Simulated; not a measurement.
# Na2S: the band gap under zero-point and thermal motion

Wanted: the zero-point renormalisation and temperature dependence of the gap of Na2S.

Method: DFT PBEsol, scalar-relativistic, plane waves, PAW; PAW set soft_1.

The database entry behind the starting cell differs from later determinations by our own check (about 0.15 % long), so it need not match the best structure at ambient conditions.

**1. Starting point**

The structure is cubic, space group Fm-3m (No. 225). The conventional cell has a = 6.547 Å, b = 6.547 Å, c = 6.547 Å, α = 90.00°, β = 90.00°, γ = 90.00°. Nearest to Na lie 4 S at 2.83 Å. Nearest to S lie 8 Na at 2.83 Å. Farther neighbours and most contacts between anions are not listed.

As a file:

```cif
data_structure
_symmetry_space_group_name_H-M 'Fm-3m'
_symmetry_Int_Tables_number 225
_cell_length_a 6.5470
_cell_length_b 6.5470
_cell_length_c 6.5470
_cell_angle_alpha 90.000
_cell_angle_beta 90.000
_cell_angle_gamma 90.000
_cell_volume 280.63
loop_
_atom_site_label
_atom_site_type_symbol
_atom_site_symmetry_multiplicity
_atom_site_Wyckoff_symbol
_atom_site_fract_x
_atom_site_fract_y
_atom_site_fract_z
_atom_site_occupancy
Na1 Na 8 c 0.25000 0.75000 0.75000 1
S1 S 4 a 0.00000 0.00000 0.00000 1
```

**2. Run at the given cell**

The cell keeps its given size, so that the results do not carry the functional's error in volume. Symmetry or small forces leave the ions in place.

File input.yaml:

```yaml
crystal:
  lattice:
    - [0.0, 3.2735, 3.2735]
    - [3.2735, 0.0, 3.2735]
    - [3.2735, 3.2735, 0.0]
  atoms:
    - { symbol: Na, position: [0.25, 0.25, 0.25] }
    - { symbol: Na, position: [0.75, 0.75, 0.75] }
    - { symbol: S, position: [0.0, 0.0, 0.0] }
kpoints:
  mp_grid: { grid: [8, 8, 8] }
hamiltonian:
  xc: pbesol
  pseudopotentials: { kind: paw, paw: { folder: soft_1 }, xc_functional: pbe }
scf:
  occupations: { method: gaussian, width: 0.02 }
output:
  forces: true
  stress: true
  eigenvalues: true
  populations: true
  write_density: true
  write_potential: true
  elf: true
  volumetric_format: npy
```

On the command line:

```
> dft run input.yaml --threads 4 --pin off --max-ram 10240MiB --backend cpu --events-out ev --progress --plain --runs-dir out
```

Numbers of over 12 decimals in the logs are rounded to 6 here.

Output:

```text
Engine: dft, aarch64-unknown-linux-gnu
Pseudopotentials: kind: paw
Pseudopotential: Na, paw, valence charge 9, recommended cutoff 420 eV (normal), soft_1/Na.paw
Pseudopotential: S, paw, valence charge 6, recommended cutoff 420 eV (normal), soft_1/S.paw
Functional definition: PBEsol
  exchange = pbesol_x
  correlation = pbesol_c
Crystal: 3 atoms, lattice volume = 70.156 Å³
Basis set: ecut = 420 eV, 1363 PW (Γ), exchange–correlation on 64×64×64 points (8 copies of the dense FFT grid, shifted against one another)
Bands: 16, of which v1, the nominal top of the filled ones, is band 12 counted from 1 (11 counted from 0)
Symmetry: 48 space group operations
Space group: Fm-3m (ITA 225), of the structure as read, at distance tolerance 4.1e-5 Å
k-points: 29 of 512
Non-local potential: Na, projectors of the file, l = 0: 3, l = 1: 2, l = 2: 1
Non-local potential: S, projectors of the file, l = 0: 2, l = 1: 2, l = 2: 1
PAW form: soft (Blöchl's): semilocal exchange-correlation on the pseudo side does not see the compensation charge
PAW frozen core: Na, regenerated for the run's functional, and the local potential with it (the file was generated under x = pbe(κ = 0.804, μ = 0.219515), c = pbe(β = 0.066725))
PAW frozen core: S, regenerated for the run's functional, and the local potential with it (the file was generated under x = pbe(κ = 0.804, μ = 0.219515), c = pbe(β = 0.066725))
PAW one-centre angular grid: Na, 110 points (default); XC on 64 Gauss nodes
PAW one-centre angular grid: S, 110 points (default); XC on 64 Gauss nodes
Initial density: superposition of atomic densities (chi_scale 0.1, normalization cell, long waves kept (reshape's long-wave potential 0.00 eV rms))
Initial wavefunctions: pseudopotential atomic-orbital guess
Functional: x = pbesol(κ = 0.804, μ = 0.123457), c = pbesol(β = 0.046)
SCF iter   1: F=—  HF=-3840.094629 eV  |F-HF|=—  |Δ(HF+E_count)|=         —  Δρ=3.78e-2  dr2=7.16e-1  ethr=3.10e-3  ⟨swp⟩=6.0  Hψ=2617  notcnv=0
preconditioner: auto → none  [insulator: Δε(μ)=2.185 eV  Ē_g=9.333 eV  σ=0.020 eV  W_gap=1.00  n_scr=14 (ndim 8)  ℏωp=12.5 eV  f_vac=0.000  D(μ)=0.00/eV (n_scr^D=0)  ε∞_Penn≈2.8]
SCF iter   2: F=—  HF=-3839.839615 eV  |F-HF|=—  |Δ(HF+E_count)|=   2.55e-1  Δρ=9.12e-3  dr2=7.80e-2  ethr=2.98e-3  ⟨swp⟩=2.0  Hψ=1102  notcnv=0
SCF iter   3: F=—  HF=-3839.842036 eV  |F-HF|=—  |Δ(HF+E_count)|=   2.42e-3  Δρ=3.53e-3  dr2=8.68e-3  ethr=3.25e-4  ⟨swp⟩=2.0  Hψ=640  notcnv=0
SCF iter   4: F=—  HF=-3839.844087 eV  |F-HF|=—  |Δ(HF+E_count)|=   2.05e-3  Δρ=1.09e-3  dr2=2.10e-3  ethr=3.61e-5  ⟨swp⟩=3.0  Hψ=777  notcnv=0
SCF iter   5: F=—  HF=-3839.843789 eV  |F-HF|=—  |Δ(HF+E_count)|=   2.98e-4  Δρ=1.38e-4  dr2=1.36e-5  ethr=8.76e-6  ⟨swp⟩=2.0  Hψ=696  notcnv=0
SCF iter   6: F=—  HF=-3839.843753 eV  |F-HF|=—  |Δ(HF+E_count)|=   3.58e-5  Δρ=4.22e-5  dr2=3.47e-6  ethr=5.67e-8  ⟨swp⟩=2.0  Hψ=581  notcnv=0
SCF iter   7: F=—  HF=-3839.843753 eV  |F-HF|=—  |Δ(HF+E_count)|=   4.23e-7  Δρ=8.11e-6  dr2=1.27e-7  ethr=1.45e-8  ⟨swp⟩=2.0  Hψ=563  notcnv=0
SCF iter   8: F=-3839.843753 eV  HF=-3839.843753 eV  |F-HF|=1.38e-10  |Δ(HF+E_count)|=   1.88e-8  Δρ=5.90e-7  dr2=4.89e-10  ethr=4.17e-10  ⟨swp⟩=10.1  Hψ=3030  notcnv=0
SCF 1 converged in 8 iterations: F = -3839.843753 eV  dr2 = 4.89e-10
  greatest PAW one-centre occupation: 0.999 electrons in one spin orbital (limit 2), on the Na atom at site 1 (counted from 0), in its partial waves of l = 0
SCF converged after 8 iterations
Free energy (F): -3839.843753 eV
Harris-Foulkes:  -3839.843753 eV  (|F-HF|=1.38e-10)
Internal energy: -3839.843753 eV  (E = F + TS)
E sigma→0 (E₀):  -3839.843753 eV
Fermi energy:    3.052674 eV
--- Per-component energies (eV) ---
  E_band       = -443.409953
  E_kinetic    = 332.929670
  E_local      = -3136.742203  (includes V_loc(G=0)·N_el)
  E_nonlocal   = 592.006080
  E_hartree    = 1075.577046
  E_xc         = -161.704695
  E_vxc        = -177.925933  (∫ρ·V_xc dr)
  E_paw        = -1159.128275  (= ΣΔE_a)
  E_vpaw       = -204.831967  (= ΣTr[D̂ρ^β])
  E_aug_tail   = 0.000048  (compensation charges beyond the density's cutoff)
  E_ewald      = -1382.952759
  E_core_change = 0.171337  (= ΣΔE_core)
  E_smearing   = -0.000000  (= −TS)
  E_closure    = -0.000000  (closes the sum)
  Σ components = -3839.843753   (vs F -3839.843753, Δ=0.00e0)
--- Forces (eV/Å), atoms counted from 1 ---
  atom   1  Na     0.00000000     0.00000000    -0.00000000
  atom   2  Na     0.00000000     0.00000000     0.00000000
  atom   3  S     -0.00000000     0.00000000    -0.00000000
  max |Σ_I F_I| component: 2.08e-17 eV/Å
--- Stress (GPa, compression-positive) ---
       -0.588295       0.000000      -0.000000
        0.000000      -0.588295      -0.000000
       -0.000000      -0.000000      -0.588295
  P = ⅓ Tr σ = -0.5883 GPa (-5.883 kbar)
--- Band table (eV; the first three rows and the last of 29) ---
  k-point 0: bands = [... 8 lower, -8.2482, 1.8719, 1.8719, 1.8719, 4.2332, 9.5049, 9.5049, 9.5049]
  k-point 1: bands = [... 8 lower, -8.2137, 1.4882, 1.8512, 1.8512, 4.7197, 9.2853, 9.5981, 9.5981]
  k-point 2: bands = [... 8 lower, -8.1284, 0.8491, 1.8027, 1.8027, 5.6018, 8.8183, 9.4193, 9.4193]
  k-point 28: bands = [... 8 lower, -7.9249, 0.8416, 0.8416, 1.2759, 6.5403, 9.0192, 9.0192, 9.0316]
--- Löwdin populations: 3 sites ---
  site symbol       q [e]
     0     Na      8.3835
     1     Na      8.3835
     2      S      7.1446
  spilling = 0.003684 (of n_electrons = 24.000000)
```

The job ended after 0.89 s (4 threads of Arm Neoverse V1, shared host; peak memory 0.33 GiB).

Numbers from this step:

- free energy: -3839.8438 eV
- pressure: -0.5883 GPa
- energy per atom: -1279.9479 eV
- volume per atom: 23.39 Å³/atom
- VBM k: 0, 0, 0
- CBM k: 0, 0, 0
- gap on the ground-state mesh: 2.361 eV
- direct gap on the ground-state mesh: 2.361 eV

ELF in the ac plane of a cell with a along [110], b along [-110] and c along [001] of the cube at fractional y = 0.000, with atoms of Na and S within 0.2 Å of it. It is the smooth field of the valence electrons, not physical close to the nuclei.

Ten even steps from '_' (0.01) to '@' (0.85), each cell a mean:
```
::##@@@@**..____--%%@@%%--::##@@@@**..____--%%@@%%--
%%@@@@##::__..__..++@@@@%%%%@@@@##::__..__..++@@@@%%
@@@@%%--__--++==....**@@@@@@@@%%--__--++==....**@@@@
%%%%++..::**++++==..--##%%%%%%++..::**++++==..--##%%
**++::__--**--++++..__--++**++::__--**--++++..__--++
::..____::++****==____..::::..____::++****==____..::
__________::--::____________________::--::__________
____________________________________________________
____________________________________________________
____________________________________________________
____________..________________________..____________
..________==++==::________..________==++==::________
==--..__--**++++++..__::--==--..__--**++++++..__::--
##**--__--**--++++....++####**--__--**--++++....++##
@@@@**::..++****--__==%%@@@@@@**::..++****--__==%%@@
@@@@@@++....--::__--%%@@@@@@@@@@++....--::__--%%@@@@
++%%@@%%==______::**@@@@##++%%@@%%==______::**@@@@##
__++@@@@**::____==%%@@%%::__++@@@@**::____==%%@@%%::
```
Columns run along a (9.3 Å), rows up along c (6.5 Å), edges of the conventional cell, whose origin can differ from the input's. Atoms in or near the plane, at fractional coordinates: Na at (0.25, 0.25), Na at (0.75, 0.25), Na at (0.25, 0.75), Na at (0.75, 0.75), S at (0.00, 0.00), S at (0.50, 0.00).

Valence density in the ac plane of a cell with a along [110], b along [-110] and c along [001] of the cube at fractional y = 0.000, with atoms of Na and S within 0.2 Å of it. It is the smooth field of the valence electrons, not physical close to the nuclei.

Ten steps, logarithmic in the rise over the least value, from '0' (0 e/Å³) to '9' (20 e/Å³), each cell a mean:
```
33320000012333332000001233
33210000012333321000001233
22111244101222211124410122
11002698410111100269841011
00002799510000000279951000
00001576200000000157620000
00000122000000000012200000
00000000000000000000000000
00000000000000000000000000
00000000000000000000000000
00000000000000000000000000
00000244100000000024410000
00002698400000000269840000
00002799510000000279951000
11101576301111110157630111
33210122111233321012211123
33310000012333331000001233
23321000012332332100001233
```
Columns run along a (9.3 Å), rows up along c (6.5 Å), edges of the conventional cell, whose origin can differ from the input's. Atoms in or near the plane, at fractional coordinates: Na at (0.25, 0.25), Na at (0.75, 0.25), Na at (0.25, 0.75), Na at (0.75, 0.75), S at (0.00, 0.00), S at (0.50, 0.00).

Electrostatic potential energy in the ac plane of a cell with a along [110], b along [-110] and c along [001] of the cube at fractional y = 0.000, with atoms of Na and S within 0.2 Å of it. With pseudopotentials it is smooth inside the atoms' cores, unlike the true potential.

Values in eV, 10 rows by 16 columns, each cell a mean:
```
-33  -9   5   4   4   5  -2 -30 -33  -9   5   4   4   5  -2 -30
  1   5   2 -19 -28  -1   5   2   1   5   2 -19 -28  -1   5   2
  7   6  -1 -53 -65 -10   5   7   7   6  -1 -53 -65 -10   5   7
  7   6   3  -8 -12   1   5   6   7   6   3  -8 -12   1   5   6
  7   6   6   5   4   5   6   6   7   6   6   5   4   5   6   6
  6   6   5   4   3   5   6   6   6   6   5   4   3   5   6   6
  7   6   2 -20 -28  -1   5   6   7   6   2 -20 -28  -1   5   6
  7   6  -1 -53 -65 -10   5   7   7   6  -1 -53 -65 -10   5   7
 -7   3   4  -8 -12   2   4  -4  -7   3   4  -8 -12   2   4  -4
-34 -13   5   5   4   6  -4 -34 -34 -13   5   5   4   6  -4 -34
```
Columns run along a (9.3 Å; values clipped at the 3rd and 97th percentile), rows up along c (6.5 Å), edges of the conventional cell, whose origin can differ from the input's. Atoms in or near the plane, at fractional coordinates: Na at (0.25, 0.25), Na at (0.75, 0.25), Na at (0.25, 0.75), Na at (0.75, 0.75), S at (0.00, 0.00), S at (0.50, 0.00).

**3. Curvature at the band edges**

Central differences along 13 directions give the curvature at each extremum. Two step lengths are used, which the caption names.

input.yaml, the sections that differ from step 2:

```yaml
scf:
  occupations: { method: gaussian, width: 0.01 }
  n_extra_bands: 9
output:
  eigenvalues: true
  eigenstates:
    kpoints:
      - [0.0, 0.0, 0.0]
      - [0.0, 0.00416795, 0.00416795]
      - [0.00416795, 0.0, 0.00416795]
      - [0.00416795, 0.00416795, 0.0]
      - [0.002947185, 0.002947185, 0.005894371]
      - [-0.002947185, 0.002947185, 0.0]
      - [0.002947185, 0.005894371, 0.002947185]
      - [-0.002947185, 0.0, 0.002947185]
      [... 98 more points cut here ...]
checkpoint:
  read: start.run
  write: ck
  compress: false
  write_wavefunctions: false
  write_every: 100000
# crystal, kpoints, hamiltonian: as in step 2
```

Output:

```text
Warning: checkpoint.read: basis.xc_grid differs: saved 2, current 1 (points along each axis for each point of the dense box; where the key is left out runs that use forces, runs that use the stress, dielectric runs by a finite field, finite-displacement phonons, runs of phonons.displacement_patterns under a GGA or a meta-GGA, phonons by method: dfpt, dielectric runs by the response, runs on support functions, runs on [...]
[...]
Crystal: 3 atoms, lattice volume = 70.156 Å³
Basis set: ecut = 420 eV, 1363 PW (Γ)
Bands: 21, of which v1, the nominal top of the filled ones, is band 12 counted from 1 (11 counted from 0)
Symmetry: 48 space group operations
[...]
k-points: 29 of 512
[...]
iter 1 solved again at ethr=6.45e-7 eV; its pass at ethr=3.10e-3 eV (dr2=1.55e-4 eV) is discarded
SCF iter   1: F=—  HF=-3839.843800 eV  |F-HF|=—  |Δ(HF+E_count)|=         —  Δρ=2.13e-6  dr2=1.22e-9  ethr=6.45e-7  ⟨swp⟩=3.0  Hψ=4929  notcnv=0
eigensolver tolerance schedule: the retry pair's looser diagonalisation over-reported the residual by 127067.62 of it (diagonalisation noise at an unbounded share of the residual, at the tolerance the schedule requests for it); recorded, not acted on — ethr = c·dr2/N_el stays at c = 1.0e-1
[...]
SCF iter   2: F=—  HF=-3839.843800 eV  |F-HF|=—  |Δ(HF+E_count)|=   9.30e-8  Δρ=1.78e-6  dr2=2.21e-9  ethr=5.08e-12  ⟨swp⟩=6.0  Hψ=2306  notcnv=0
SCF iter   3: F=-3839.843800 eV  HF=-3839.843800 eV  |F-HF|=1.97e-10  |Δ(HF+E_count)|=  2.96e-10  Δρ=8.98e-7  dr2=2.89e-10  ethr=5.08e-12  ⟨swp⟩=1.0  Hψ=1441  notcnv=0
SCF 1 converged in 3 iterations: F = -3839.843800 eV  dr2 = 2.89e-10
[...]
NSCF: frozen V_eff on 106 k-points
SCF converged after 3 iterations
Free energy (F): -3839.843800 eV
[...]
Internal energy: -3839.843800 eV  (E = F + TS)
E sigma→0 (E₀):  -3839.843800 eV
Fermi energy:    3.052592 eV
[...]
--- Band table (eV; the first three rows and the last of 29) ---
  k-point 0: bands = [... 8 lower, -8.2482, 1.8719, 1.8719, 1.8719, 4.2333, 9.5049, 9.5049, 9.5049, ... 5 higher]
  k-point 1: bands = [... 8 lower, -8.2137, 1.4881, 1.8511, 1.8511, 4.7198, 9.2853, 9.5981, 9.5981, ... 5 higher]
  k-point 2: bands = [... 8 lower, -8.1285, 0.8490, 1.8026, 1.8026, 5.6018, 8.8183, 9.4193, 9.4193, ... 5 higher]
  k-point 28: bands = [... 8 lower, -7.9250, 0.8416, 0.8416, 1.2758, 6.5403, 9.0192, 9.0192, 9.0316, ... 5 higher]
```

Wall time 1.9 s (4 threads); peak memory 0.32 GiB.

Numbers from this step:

```
gap                             : 2.361 eV
least direct gap at the extrema : 2.361 eV
```

Principal masses from central differences at 0.008 and 0.03 1/Å; none where several bands meet, where no mass tensor could be fitted or where the gap at the point is too small for a parabola. Band extrema:

| band | point | k1 | k2 | k3 | valleys in the zone | degeneracy | E - E_VBM (eV) | direct gap there (eV) | m1 (m_e) | m2 (m_e) | m3 (m_e) | DOS mass of one valley (m_e) | conductivity mass (m_e) | non-parabolicity (1/eV) |
| --- | --- | --- | --- | --- | --- | --- | --- | --- | --- | --- | --- | --- | --- | --- |
| conduction | Γ | 0 | 0 | 0 | 1 | 1 | 2.361 | 2.361 | 0.279 | 0.279 | 0.279 | 0.279 | 0.279 | - |
| valence | Γ | 0 | 0 | 0 | 1 | 3 | 0 | 2.361 | - | - | - | - | - | - |

Cartesian directions of the cell. Directional masses, by row:

| band | point | branch from the edge | offset from the edge (eV) | m along 100 (m_e) | m along 010 (m_e) | m along 001 (m_e) | m along 110 (m_e) | m along 101 (m_e) | m along 011 (m_e) | m along 111 (m_e) |
| --- | --- | --- | --- | --- | --- | --- | --- | --- | --- | --- |
| conduction | Γ | 1 | 0 | 0.278 | 0.278 | 0.278 | 0.279 | 0.279 | 0.279 | 0.279 |
| valence | Γ | 1 | 0 | 2.7 | 2.7 | 2.7 | 56.8 | 56.8 | 56.8 | 7.42 |
| valence | Γ | 2 | 0 | 2.7 | 2.7 | 2.7 | 2.7 | 2.7 | 2.7 | 7.42 |
| valence | Γ | 3 | 0 | 0.407 | 0.407 | 0.407 | 0.355 | 0.355 | 0.355 | 0.341 |

The band alignment (eV, zero at the valence-band maximum):

|  | energy (eV) |
| --- | --- |
| conduction Γ | 2.36 |
| valence Γ | 0.00 |
| valence Γ | 0.00 |
| valence Γ | 0.00 |

The refined gap is 2.361 eV, within a few meV of the value on the ground-state mesh. The valence top is threefold here, which spin–orbit coupling would split.

(Continued in part 2 of 5.)

[Launcher and loader lines and one remark on files are left out of these logs.]

[Logs are printed without paths, hosts, clocks, repeated set-up lines and the standing remarks that a program may print on its own settings, such as how far it seeks lower states.]

[Hosts, paths, dates, database ids (printed as entryN), source tags and the programs' standing remarks are cut or masked in the printed files.]
